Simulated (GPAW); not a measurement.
Entries from a set of simulations; values are calculated unless marked as measured.

```cif
data_ges
_symmetry_space_group_name_H-M 'P 1'
_symmetry_Int_Tables_number 1
_cell_length_a 3.7189
_cell_length_b 4.3850
_cell_length_c 17.6810
_cell_angle_alpha 90.000
_cell_angle_beta 90.000
_cell_angle_gamma 90.000
_cell_volume 288.33
loop_
_atom_site_label
_atom_site_type_symbol
_atom_site_fract_x
_atom_site_fract_y
_atom_site_fract_z
_atom_site_occupancy
Ge1 Ge 0.75000 0.62563 0.57017 1
S2 S 0.25000 0.00004 0.56101 1
S3 S 0.75000 0.50004 0.43899 1
Ge4 Ge 0.25000 0.12564 0.42983 1
_calc_subject 'Angle-resolved view of monolayer GeS, strain +2 %'
_calc_method 'DFT, PBEsol, PAW datasets of GPAW, plane waves, scalar-relativistic'
_calc_program 'GPAW 26.7.0'
_calc_settings_of_one_run 'cutoff 420 eV, 8×6×1 k-mesh, Fermi-Dirac occupations, smearing width 0.02 eV, gpaw pw, DOS method Gaussian, spectral half width 0.1 eV, supercell matrix ([1, 0, 0], [0, 1, 0], [0, 0, 1]), primitive lattice ([3.71892, 0.0, 0.0], [0.0, 4.38498, 0.0], [0.0, 0.0, 17.68104]) Å, weights of the smooth orbitals' Fourier coefficients, renormalised'
_calc_cost '2 runs, 3.6 min in all on 2 MPI ranks of Intel Xeon at 2.80GHz (Skylake/Cascade Lake), shared host (the runs of this entry)'
_calc_notes 'The affinity uses the Kohn–Sham gap, which is too small, so the true affinity is lower and the true ionisation potential usually higher.'
_calc_ionisation_potential '5.13 eV'
_calc_electron_affinity_kohn_sham '3.47 eV'
```

```cif
data_ges
_symmetry_space_group_name_H-M 'P 1'
_symmetry_Int_Tables_number 1
_cell_length_a 3.5002
_cell_length_b 4.1270
_cell_length_c 17.6810
_cell_angle_alpha 90.000
_cell_angle_beta 90.000
_cell_angle_gamma 90.000
_cell_volume 255.41
loop_
_atom_site_label
_atom_site_type_symbol
_atom_site_fract_x
_atom_site_fract_y
_atom_site_fract_z
_atom_site_occupancy
Ge1 Ge 0.75000 0.60887 0.56996 1
S2 S 0.25000 0.01725 0.56408 1
S3 S 0.75000 0.51725 0.43589 1
Ge4 Ge 0.25000 0.10887 0.43000 1
_calc_subject 'Monolayer GeS, strain -4 %: surface electronic structure'
_calc_method 'DFT, PBEsol, PAW datasets of GPAW, plane waves, scalar-relativistic'
_calc_program 'GPAW 26.7.0'
_calc_settings_of_one_run 'cutoff 420 eV, 8×6×1 k-mesh, Fermi-Dirac occupations, smearing width 0.02 eV, gpaw pw, DOS method Gaussian, spectral half width 0.08 eV, supercell matrix ([1, 0, 0], [0, 1, 0], [0, 0, 1]), primitive lattice ([3.50016, 0.0, 0.0], [0.0, 4.12704, 0.0], [0.0, 0.0, 17.68104]) Å, weights of the smooth orbitals' Fourier coefficients, renormalised'
_calc_cost '2 runs, 3.9 min in all on 2 MPI ranks of Intel Xeon at 2.80GHz (Skylake/Cascade Lake), shared host (the runs of this entry)'
_calc_notes 'The affinity uses the Kohn–Sham gap, which is too small, so the true affinity is lower and the true ionisation potential usually higher.'
_calc_ionisation_potential '4.25 eV'
_calc_electron_affinity_kohn_sham '3.64 eV'
```

[Logs are printed without paths, hosts, clocks, repeated set-up lines and the standing remarks that a program may print on its own settings, such as how far it seeks lower states.]

[Hosts, paths, dates, database ids (printed as entryN), source tags and the programs' standing remarks are cut or masked in the printed files.]

[Maps of the electrostatic potential energy from the unnamed code leave out the sawtooth potential of an applied field or a dipole correction, so their vacuum need not be flat; work functions include it.]
